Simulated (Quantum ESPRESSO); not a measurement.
# TaC (Fm-3m): phonons by level of theory, part 2 of 3

Wanted: the same phonon run on TaC (Fm-3m) at several levels.

Quantum ESPRESSO 7.5; DFT LDA, scalar-relativistic, plane waves, PseudoDojo norm-conserving pseudopotentials.

So far. Step 5 (Zone-centre response): The acoustic modes at Γ come out as far as 0.2 cm⁻¹ from zero, where they should vanish, a small numerical error.

The database entry behind the starting cell differs from later determinations by our own check (0.1 to 0.3 % short, probably kX units), so it need not match the best structure at ambient conditions.

**6. Modes with the sum rule**

A rigid shift of the crystal must cost nothing, but grids and finite bases break this; the acoustic sum rule is imposed before the matrix is diagonalised again.

Input file dynmat.in:

```
 &input
    fildyn='g.dyn',
    asr='simple',
    fileig='dynmat.eig',
 /
```

Command:

```console
dynmat.x -in dynmat.in > dynmat.out
```

What it wrote:

```text
[banner, memory and clock lines left out]
Program DYNMAT v.7.5

     Reading Dynamical Matrix from file g.dyn
     ...Force constants read
     ...epsilon and Z* not read (not found on file)
     A direction for q was not specified:TO-LO splitting will be absent

     Polarizability (A^3 units)
     multiply by 1.000000 for Clausius-Mossotti correction
         0.000000    0.000000    0.000000
         0.000000    0.000000    0.000000
         0.000000    0.000000    0.000000

     IR activities are in (D/A)^2/amu units

# mode   [cm-1]    [THz]      IR
    1     -0.00   -0.0000    0.0000
    2     -0.00   -0.0000    0.0000
    3      0.00    0.0000    0.0000
    4    573.61   17.1965    0.0000
    5    573.61   17.1965    0.0000
    6    573.61   17.1965    0.0000
```

Wall time 0.76 s (1 thread of Intel Xeon at 2.50GHz (Skylake/Cascade Lake), shared host).

Unit eigenvectors of the mass-weighted matrix after the sum rule; no LO-TO term. Modes at Γ, with each element's share of the kinetic energy:

```
mode  frequency (cm⁻¹)  symmetry  Ta %  C %
   1               0.0  acoustic    94    6
   2               0.0  acoustic    94    6
   3               0.0  acoustic    94    6
   4             573.6       T1u     6   94
   5             573.6       T1u     6   94
   6             573.6       T1u     6   94
```

Displacements in mode 5 (573.6 cm⁻¹), the largest set to 1:
```
Ta1  0.00  0.00 -0.07
C2   0.00  0.00  1.00
```

The rule moves no optical mode by more than 0.1 cm⁻¹.

**7. Relaxing the cell and atoms, PBE, PseudoDojo NC**

Each level has its own equilibrium cell, and frequencies belong to that cell.

The potential files change with the level, under the same file names as before.

This step: DFT PBE, scalar-relativistic, plane waves, PseudoDojo norm-conserving pseudopotentials (Quantum ESPRESSO 7.5).

Input file relax.in:

```
 &control
    calculation='vc-relax',
    prefix='x',
    outdir='./tmp',
    pseudo_dir='./pseudo',
    tprnfor=.true.,
    tstress=.true.,
    forc_conv_thr=2.0d-05,
    etot_conv_thr=1.0d-07,
    nstep=40,
 /
 &system
    ibrav=0,
    nat=2,
    ntyp=2,
    ecutwfc=98,
    occupations='smearing',
    smearing='mv',
    degauss=0.02,
 /
 &electrons
    conv_thr=1.0d-11,
    mixing_beta=0.7,
    electron_maxstep=100,
 /
 &ions
 /
 &cell
    press_conv_thr=0.2,
 /
ATOMIC_SPECIES
 Ta    180.9479  Ta.upf
 C      12.0110  C.upf
CELL_PARAMETERS angstrom
     0.000000000    2.203183112    2.203183112
     2.203183112    0.000000000    2.203183112
     2.203183112    2.203183112    0.000000000
ATOMIC_POSITIONS crystal
 Ta     0.000000000   0.000000000   0.000000000
 C      0.500000000   0.500000000   0.500000000
K_POINTS automatic
 14 14 14 0 0 0
```

Command:

```console
OMP_NUM_THREADS=1 mpirun -n 4 pw.x -nk 4 -in relax.in > relax.out
```

What it wrote:

```text
[banners, grids, parts of the stress and lines that vanish by symmetry left out]
[banner, memory and clock lines left out]
Program PWSCF v.7.5

[...]
kinetic-energy cutoff     =      98.0000  Ry
     charge density cutoff     =     392.0000  Ry
     scf convergence threshold =      1.0E-11
[...]
energy convergence thresh.=      1.0E-07
     force convergence thresh. =      2.0E-05
     press convergence thresh. =      2.0E-01
     Exchange-correlation= PBE
                           (   1   4   3   4   0   0   0)
[...]
48 Sym. Ops., with inversion, found
[...]
number of k points=   104  Marzari-Vanderbilt smearing, width (Ry)=  0.0200
[...]
End of self-consistent calculation
[...]
the Fermi energy is    20.6619 ev
!    total energy              =    -142.33929948 Ry
[...]
kinetic-energy cutoff     =      98.0000  Ry
     charge density cutoff     =     392.0000  Ry
     scf convergence threshold =      1.0E-13
[...]
press convergence thresh. =      2.0E-01
     Exchange-correlation= PBE
                           (   1   4   3   4   0   0   0)
[...]
48 Sym. Ops., with inversion, found
[...]
number of k points=   104  Marzari-Vanderbilt smearing, width (Ry)=  0.0200
[...]
End of self-consistent calculation
[...]
the Fermi energy is    19.6522 ev
!    total energy              =    -142.34300335 Ry
[...]
convergence has been achieved in  16 iterations
[...]
atom    1 type  1   force =     0.00000000   -0.00000000   -0.00000000
     atom    2 type  2   force =    -0.00000000    0.00000000    0.00000000
     Total force =     0.000000     Total SCF correction =     0.000000
[...]
total   stress  (Ry/bohr**3)                   (kbar)     P=        0.00
[...]
XML data file, charge density, pseudopotentials, collected wavefunctions
```

It took 3.3 min on 4 MPI ranks.

Relaxation path:

```
step  energy less that of the first step (eV)  largest force (eV/Å)  pressure (GPa)  volume (Å³)
   1                                   0.0000                0.0000           16.52        21.39
   2                                  -0.0207                0.0000          -10.98        23.24
   3                                  -0.0502                0.0000           -0.86        22.46
   4                                  -0.0503                0.0000            0.05        22.40
   5                                  -0.0503                0.0000            0.00        22.40
   6                                  -0.0504                0.0000            0.00        22.40
```

```
conventional cell, symmetrised  before  after  change
                         a (Å)   4.406  4.475  +1.6 %
                         b (Å)   4.406  4.475  +1.6 %
                         c (Å)   4.406  4.475  +1.6 %
              volume (Å³/atom)   10.69  11.20  +4.7 %
```

The relaxed structure:

```xyz
2
Lattice="0.0000 2.2375 2.2375 2.2375 0.0000 2.2375 2.2375 2.2375 0.0000" Properties=species:S:1:pos:R:3 pbc="T T T"
Ta    0.0000    0.0000    0.0000
C     2.2375    2.2375    2.2375
```

This step gave:

- volume per atom: 11.20 Å³
- pressure: 0 GPa

The volume changes by +4.7 % from the cell with which this run began.

**8. Ground state, PBE, PseudoDojo NC**

Input file scf.in:

```
 &control
    calculation='scf',
    prefix='x',
    outdir='./tmp',
    pseudo_dir='./pseudo',
    tprnfor=.true.,
    tstress=.true.,
 /
 &system
    ibrav=0,
    nat=2,
    ntyp=2,
    ecutwfc=82.0,
    occupations='smearing',
    smearing='mv',
    degauss=0.02,
 /
 &electrons
    conv_thr=1.0d-12,
    mixing_beta=0.7,
    electron_maxstep=100,
 /
ATOMIC_SPECIES
 Ta    180.9479  Ta.upf
 C      12.0110  C.upf
CELL_PARAMETERS angstrom
     0.000000000    2.237520812    2.237520812
     2.237520812    0.000000000    2.237520812
     2.237520812    2.237520812    0.000000000
ATOMIC_POSITIONS crystal
 Ta     0.000000000   0.000000000   0.000000000
 C      0.500000000   0.500000000   0.500000000
K_POINTS automatic
 14 14 14 0 0 0
```

Command:

```console
OMP_NUM_THREADS=1 mpirun -n 4 pw.x -nk 4 -in scf.in > scf.out
```

What it wrote:

```text
[banners, grids, parts of the stress and lines that vanish by symmetry left out]
[banner, memory and clock lines left out]
Program PWSCF v.7.5

[...]
kinetic-energy cutoff     =      82.0000  Ry
     charge density cutoff     =     328.0000  Ry
     scf convergence threshold =      1.0E-12
[...]
Exchange-correlation= PBE
                           (   1   4   3   4   0   0   0)
[...]
48 Sym. Ops., with inversion, found
[...]
number of k points=   104  Marzari-Vanderbilt smearing, width (Ry)=  0.0200
[...]
End of self-consistent calculation
[...]
the Fermi energy is    19.6522 ev
!    total energy              =    -142.34293939 Ry
[...]
convergence has been achieved in  14 iterations
[...]
atom    1 type  1   force =     0.00000000   -0.00000000    0.00000000
     atom    2 type  2   force =    -0.00000000    0.00000000   -0.00000000
     Total force =     0.000000     Total SCF correction =     0.000000
[...]
total   stress  (Ry/bohr**3)                   (kbar)     P=       -0.53
[...]
XML data file, charge density, pseudopotentials, collected wavefunctions
```

The job ended after 36 s (4 MPI ranks; 2.3 min of CPU time).

Read from the output:

* pressure: -0.05300 GPa

**9. Zone-centre response, PBE, PseudoDojo NC**

It starts from a fresh copy of the ground state of step 8.

Input file ph.in:

```
phonons
 &inputph
    prefix='x',
    outdir='./tmp',
    fildyn='g.dyn',
    tr2_ph=1.0d-18,
    alpha_mix(1)=0.4,
    nmix_ph=8,
 /
0.000000000000 0.000000000000 0.000000000000
```

Command:

```console
OMP_NUM_THREADS=1 mpirun -n 4 ph.x -nk 4 -in ph.in > ph.out
```

What it wrote:

```text
[banners, grids, parts of the stress and lines that vanish by symmetry left out]
[banner, memory and clock lines left out]
Program PHONON v.7.5

[...]
Exchange-correlation= PBE
                           (   1   4   3   4   0   0   0)
[...]
kinetic-energy cut-off    =      82.0000  Ry
     charge density cut-off    =     328.0000  Ry
     convergence threshold     =      1.0E-18
[...]
Exchange-correlation= PBE
                           (   1   4   3   4   0   0   0)
[...]
q = (   0.0000000   0.0000000   0.0000000 )
     49 Sym.Ops. (with q -> -q+G )
     G cutoff =  297.0818  (  15089 G-vectors)     FFT grid: ( 36, 36, 36)
     number of k points=   104  Marzari-Vanderbilt smearing, width (Ry)=  0.0200
[...]
Mode symmetry, O_h (m-3m)  point group:
[...]
Representation #   1 modes #   1   2   3
[...]
End of self-consistent calculation
     Convergence has been achieved
     Representation #   2 modes #   4   5   6
[...]
End of self-consistent calculation
     Convergence has been achieved
[...]
q = (    0.000000000   0.000000000   0.000000000 )
[...]
freq (    1) =      -0.017108 [THz] =      -0.570645 [cm-1]
     freq (    2) =      -0.017108 [THz] =      -0.570645 [cm-1]
     freq (    3) =      -0.017108 [THz] =      -0.570645 [cm-1]
     freq (    4) =      16.133996 [THz] =     538.172193 [cm-1]
     freq (    5) =      16.133996 [THz] =     538.172193 [cm-1]
     freq (    6) =      16.133996 [THz] =     538.172193 [cm-1]
[...]
Mode symmetry, O_h (m-3m)  point group:
     freq (   1-   3) =         -0.6  [cm-1]   --> T_1u G_15  G_4- I
     freq (   4-   6) =        538.2  [cm-1]   --> T_1u G_15  G_4- I
```

Wall time 5.2 min (4 MPI ranks); 20 min of CPU time.

Read from the output:

```
largest acoustic frequency at the zone centre before the sum rule : -0.57 cm⁻¹
highest optical zone-centre mode (no LO-TO term)                  : 538.2 cm⁻¹
lowest optical zone-centre mode                                   : 538.2 cm⁻¹
```

The acoustic modes at Γ come out as far as 0.6 cm⁻¹ from zero, where they should vanish, a small numerical error.

**10. Zone-centre analysis, PBE, PseudoDojo NC**

dynmat.in is that of step 6.

Command:

```console
dynmat.x -in dynmat.in > dynmat.out
```

What it wrote:

```text
[banner, memory and clock lines left out]
Program DYNMAT v.7.5

     Reading Dynamical Matrix from file g.dyn
     ...Force constants read
     ...epsilon and Z* not read (not found on file)
     A direction for q was not specified:TO-LO splitting will be absent

     Polarizability (A^3 units)
     multiply by 1.000000 for Clausius-Mossotti correction
         0.000000    0.000000    0.000000
         0.000000    0.000000    0.000000
         0.000000    0.000000    0.000000

     IR activities are in (D/A)^2/amu units

# mode   [cm-1]    [THz]      IR
    1     -0.00   -0.0000    0.0000
    2     -0.00   -0.0000    0.0000
    3      0.00    0.0000    0.0000
    4    538.17   16.1339    0.0000
    5    538.17   16.1339    0.0000
    6    538.17   16.1339    0.0000
```

Elapsed: 0.86 s, on 1 thread.

Unit eigenvectors of the mass-weighted matrix after the sum rule; no LO-TO term. Modes at Γ, with each element's share of the kinetic energy:

```
mode  frequency (cm⁻¹)  symmetry  Ta %  C %
   1               0.0  acoustic    94    6
   2               0.0  acoustic    94    6
   3               0.0  acoustic    94    6
   4             538.2       T1u     6   94
   5             538.2       T1u     6   94
   6             538.2       T1u     6   94
```

With PBE and PseudoDojo NC the highest optical mode lies at 538 cm⁻¹, -6.2 % from the first level, in a cell 4.7 % larger.

**11. Check by a frozen phonon, PBE, PseudoDojo NC**

The atoms are moved along one mode, by 0.015 Å at most in any Cartesian component, and the restoring forces give its frequency without the response code: a check of the response kernel of this functional.

frozen.in, as its differences from scf.in of step 8:

```diff
@@ -6,3 +6,2 @@
     tprnfor=.true.,
-    tstress=.true.,
  /
@@ -18,3 +17,3 @@
  &electrons
-    conv_thr=1.0d-12,
+    conv_thr=1.0d-11,
     mixing_beta=0.7,
@@ -30,4 +29,4 @@
 ATOMIC_POSITIONS crystal
- Ta     0.000000000   0.000000000   0.000000000
- C      0.500000000   0.500000000   0.500000000
+ Ta     0.000222496  -0.000222496  -0.000222496
+ C      0.496648076   0.503351924   0.503351924
 K_POINTS automatic
```

Command:

```console
OMP_NUM_THREADS=1 mpirun -n 4 pw.x -nk 4 -in frozen.in > frozen.out
```

What it wrote:

```text
[banner, memory and clock lines left out]
Program PWSCF v.7.5

     Message from routine setup:
     using ibrav=0 with symmetry is DISCOURAGED, use correct ibrav instead

     G-vector sticks info

     bravais-lattice index     =            0
     lattice parameter (alat)  =       5.9797  a.u.
     unit-cell volume          =     151.1917 (a.u.)^3
     number of atoms/cell      =            2
     number of atomic types    =            2
     number of electrons       =        17.00
     number of Kohn-Sham states=           13
     kinetic-energy cutoff     =      82.0000  Ry
     charge density cutoff     =     328.0000  Ry
     scf convergence threshold =      1.0E-11
     mixing beta               =       0.7000
     number of iterations used =            8  plain     mixing
     Exchange-correlation= PBE
                           (   1   4   3   4   0   0   0)

     celldm(1)=   5.979721  celldm(2)=   0.000000  celldm(3)=   0.000000
     celldm(4)=   0.000000  celldm(5)=   0.000000  celldm(6)=   0.000000

     crystal axes: (cart. coord. in units of alat)
               a(1) = (   0.000000   0.707107   0.707107 )
               a(2) = (   0.707107   0.000000   0.707107 )
               a(3) = (   0.707107   0.707107   0.000000 )

     reciprocal axes: (cart. coord. in units 2 pi/alat)
               b(1) = ( -0.707107  0.707107  0.707107 )
               b(2) = (  0.707107 -0.707107  0.707107 )
               b(3) = (  0.707107  0.707107 -0.707107 )

     PseudoPot. # 1 for Ta read from file:
     ./pseudo/Ta.upf
     Pseudo is Norm-conserving + core correction, Zval = 13.0
     Using radial grid of 1450 points,  8 beta functions with:
                l(1) =   0
                l(2) =   0
                l(3) =   1
                l(4) =   1
                l(5) =   2
                l(6) =   2
                l(7) =   3
                l(8) =   3

     PseudoPot. # 2 for C  read from file:
     ./pseudo/C.upf
     Pseudo is Norm-conserving + core correction, Zval =  4.0
     Using radial grid of 1248 points,  4 beta functions with:
                l(1) =   0
                l(2) =   0
                l(3) =   1
                l(4) =   1

     atomic species   valence    mass     pseudopotential
     Ta               13.00   180.94790     Ta( 1.00)
     C                 4.00    12.01100     C ( 1.00)

      8 Sym. Ops. (no inversion) found

   Cartesian axes

     site n.     atom                  positions (alat units)
         1        Ta     tau(   1) = (  -0.0003147  -0.0000000   0.0000000  )
         2        C      tau(   2) = (   0.7118471   0.7071068   0.7071068  )

     number of k points=   244  Marzari-Vanderbilt smearing, width (Ry)=  0.0200

     Number of k-points >= 100: set verbosity='high' to print them.

     Dense  grid:    15089 G-vectors     FFT dimensions: (  36,  36,  36)

     Initial potential from superposition of free atoms

     starting charge      16.9990, renormalised to      17.0000
     Starting wfcs are   14 randomized atomic wfcs

     per-process dynamical memory:    39.0 Mb

     Self-consistent Calculation

     iteration #  1     ecut=    82.00 Ry     beta= 0.70
     Davidson diagonalization with overlap
     ethr =  1.00E-02,  avg # of iterations =  2.7

     total energy              =    -142.05408673 Ry
     estimated scf accuracy    <       0.57283337 Ry

     iteration #  2     ecut=    82.00 Ry     beta= 0.70
     Davidson diagonalization with overlap
     ethr =  3.37E-03,  avg # of iterations =  2.3

     total energy              =    -142.17780860 Ry
     estimated scf accuracy    <       0.90621148 Ry

     iteration #  3     ecut=    82.00 Ry     beta= 0.70
     Davidson diagonalization with overlap
     ethr =  3.37E-03,  avg # of iterations =  2.0

     total energy              =    -142.34136556 Ry
     estimated scf accuracy    <       0.00369205 Ry

     iteration #  4     ecut=    82.00 Ry     beta= 0.70
     Davidson diagonalization with overlap
     ethr =  2.17E-05,  avg # of iterations =  4.2

     total energy              =    -142.34260066 Ry
     estimated scf accuracy    <       0.00119141 Ry

     iteration #  5     ecut=    82.00 Ry     beta= 0.70
     Davidson diagonalization with overlap
     ethr =  7.01E-06,  avg # of iterations =  2.2

     total energy              =    -142.34279079 Ry
     estimated scf accuracy    <       0.00064722 Ry

     iteration #  6     ecut=    82.00 Ry     beta= 0.70
     Davidson diagonalization with overlap
     ethr =  3.81E-06,  avg # of iterations =  1.1

     total energy              =    -142.34281209 Ry
     estimated scf accuracy    <       0.00007749 Ry

     iteration #  7     ecut=    82.00 Ry     beta= 0.70
     Davidson diagonalization with overlap
     ethr =  4.56E-07,  avg # of iterations =  2.1

     total energy              =    -142.34282597 Ry
     estimated scf accuracy    <       0.00000131 Ry

     iteration #  8     ecut=    82.00 Ry     beta= 0.70
     Davidson diagonalization with overlap
     ethr =  7.72E-09,  avg # of iterations =  3.8

     total energy              =    -142.34282657 Ry
     estimated scf accuracy    <       0.00000042 Ry

     iteration #  9     ecut=    82.00 Ry     beta= 0.70
     Davidson diagonalization with overlap
     ethr =  2.48E-09,  avg # of iterations =  1.9

     total energy              =    -142.34282659 Ry
     estimated scf accuracy    <       0.00000003 Ry

     iteration # 10     ecut=    82.00 Ry     beta= 0.70
     Davidson diagonalization with overlap
     ethr =  1.93E-10,  avg # of iterations =  2.4

     total energy              =    -142.34282660 Ry
     estimated scf accuracy    <          3.7E-09 Ry

     iteration # 11     ecut=    82.00 Ry     beta= 0.70
     Davidson diagonalization with overlap
     ethr =  2.18E-11,  avg # of iterations =  1.4

     total energy              =    -142.34282660 Ry
     estimated scf accuracy    <          3.7E-09 Ry

     iteration # 12     ecut=    82.00 Ry     beta= 0.70
     Davidson diagonalization with overlap
     ethr =  2.16E-11,  avg # of iterations =  1.0

     total energy              =    -142.34282660 Ry
     estimated scf accuracy    <          1.2E-09 Ry

     iteration # 13     ecut=    82.00 Ry     beta= 0.70
     Davidson diagonalization with overlap
     ethr =  7.08E-12,  avg # of iterations =  2.0

     total energy              =    -142.34282660 Ry
     estimated scf accuracy    <          3.2E-11 Ry

     iteration # 14     ecut=    82.00 Ry     beta= 0.70
     Davidson diagonalization with overlap
     ethr =  1.86E-13,  avg # of iterations =  2.8

     End of self-consistent calculation

     Number of k-points >= 100: set verbosity='high' to print the bands.

     the Fermi energy is    19.6516 ev

!    total energy              =    -142.34282660 Ry
     estimated scf accuracy    <          2.5E-13 Ry
     smearing contrib. (-TS)   =      -0.00039241 Ry
     internal energy E=F+TS    =    -142.34243420 Ry

     The total energy is F=E-TS. E is the sum of the following terms:
     one-electron contribution =      -9.29612086 Ry
     hartree contribution      =      14.60355866 Ry
     xc contribution           =     -33.94930420 Ry
     ewald contribution        =    -113.70056779 Ry

     convergence has been achieved in  14 iterations

     Forces acting on atoms (cartesian axes, Ry/au):

     atom    1 type  1   force =     0.00746226   -0.00000000    0.00000000
     atom    2 type  2   force =    -0.00746226    0.00000000   -0.00000000

     Total force =     0.010553     Total SCF correction =     0.000000

     XML data file, charge density, pseudopotentials, collected wavefunctions
```

Wall time 75 s (4 MPI ranks).

This step gave:

```yaml
frequency_from_the_forces: 538.1 cm⁻¹
frequency_from_linear_response: 538.2 cm⁻¹
```

The forces give 538.1 cm⁻¹ against 538.2 cm⁻¹ from linear response after the sum rule.

[end of part 2 of 3]

[Host names and launcher messages were left out of these logs when they were recorded.]

[Logs are printed without paths, hosts, clocks, repeated set-up lines and the standing remarks that a program may print on its own settings, such as how far it seeks lower states.]

[Hosts, paths, dates, database ids (printed as entryN), source tags and the programs' standing remarks are cut or masked in the printed files.]
